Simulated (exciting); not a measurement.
Consider AlCl3, space group C2/m.

```
Cl Al
1.0
     2.95700   -5.11700    0.00000
     2.95700    5.11700    0.00000
    -1.92533    0.00000    5.83875
Cl Al
6 2
Direct
  0.78530 0.78530 0.77370
  0.21470 0.21470 0.22630
  0.42689 0.06951 0.77520
  0.93049 0.57311 0.22480
  0.57311 0.93049 0.22480
  0.06951 0.42689 0.77520
  0.16620 0.83380 0.00000
  0.83380 0.16620 0.00000
```

Absorber: atom 7, with 6 Cl at 2.31 Å (octahedral, site symmetry 2). Method: exciting, all-electron LAPW+lo, LDA, exchange and screened direct term (singlet BSE), 3×3×2 shifted k points, 58 conduction bands, |G+q| up to 3 bohr⁻¹, full RPA screening with nempty = 99, Lorentzian half width 0.45 eV.

Question: What does the Al K spectrum look like, and is there a bound core exciton?

Bound core exciton? Yes on this mesh: the first bright state (over 5 % of the brightest) lies at -1.19 eV from the Kohn–Sham onset and at -1.24 eV from the lowest bare transition of its own mesh; weaker or dark states reach down to -4.09 eV. Maxima (height): -0.6 eV (1.00) and 11.1 eV (0.10).

Energy from the Kohn–Sham onset, core level to the lowest empty state found on the meshes used; Im ε in relative units:

| E (eV) | Im ε |
| --- | --- |
| -4.5 | 0.02 |
| -4.0 | 0.03 |
| -3.5 | 0.04 |
| -3.0 | 0.05 |
| -2.5 | 0.08 |
| -2.0 | 0.15 |
| -1.5 | 0.36 |
| -1.0 | 0.76 |
| -0.5 | 0.99 |
| 0.0 | 0.54 |
| 0.5 | 0.23 |
| 1.0 | 0.15 |
| 1.5 | 0.14 |
| 2.0 | 0.13 |
| 2.5 | 0.12 |
| 3.0 | 0.09 |
| 3.5 | 0.08 |
| 4.0 | 0.07 |
| 4.5 | 0.07 |
| 5.0 | 0.07 |
| 5.5 | 0.06 |
| 6.0 | 0.07 |
| 6.5 | 0.07 |
| 7.0 | 0.07 |
| 7.5 | 0.07 |
| 8.0 | 0.07 |
| 8.5 | 0.08 |
| 9.0 | 0.10 |
| 9.5 | 0.10 |
| 10.0 | 0.09 |
| 10.5 | 0.10 |
| 11.0 | 0.10 |
| 11.5 | 0.10 |
| 12.0 | 0.09 |
| 12.5 | 0.09 |
| 13.0 | 0.09 |
| 13.5 | 0.09 |
| 14.0 | 0.09 |
| 14.5 | 0.07 |
| 15.0 | 0.06 |
| 15.5 | 0.06 |

With 18 k points the binding energies are rough, and fine structure above the first lines is partly noise of the mesh. Exchange and the short-range direct term aren't converged in the kernel cutoff. The zero comes from the unshifted 3×3×3 ground-state mesh; it is exact only where the band minimum lies on that mesh. The Kohn–Sham onset, 1503 eV, is no photon energy (tabulated edge of the element: 1559 eV): the scale needs a rigid shift. Bands and screening come from semilocal DFT, whose small gap overscreens. Vibrations and energy-dependent lifetimes are left out. The structure is a published determination, not relaxed.

Measured cost of this study's runs, whether or not they are used above (exciting, LDA, LAPW, AlCl3, 8 atoms), all on 4 MPI ranks of Arm Neoverse V1, shared host:

| run | k-mesh | empty bands | runs | wall time |
| --- | --- | --- | --- | --- |
| SCF | 3×3×3 | – | 2 | 75 to 80 s each |
| core-level BSE | 3×3×2 | 58 | 1 | 21 min |

Each time is that of one step. Some steps read the files of earlier runs, which need not all be listed here.

[Banner, clock and machine lines of the logs are left out without a mark of their own.]

[Logs are printed without paths, hosts, clocks, repeated set-up lines and the standing remarks that a program may print on its own settings, such as how far it seeks lower states.]

[Hosts, paths, dates, database ids (printed as entryN), source tags and the programs' standing remarks are cut or masked in the printed files.]
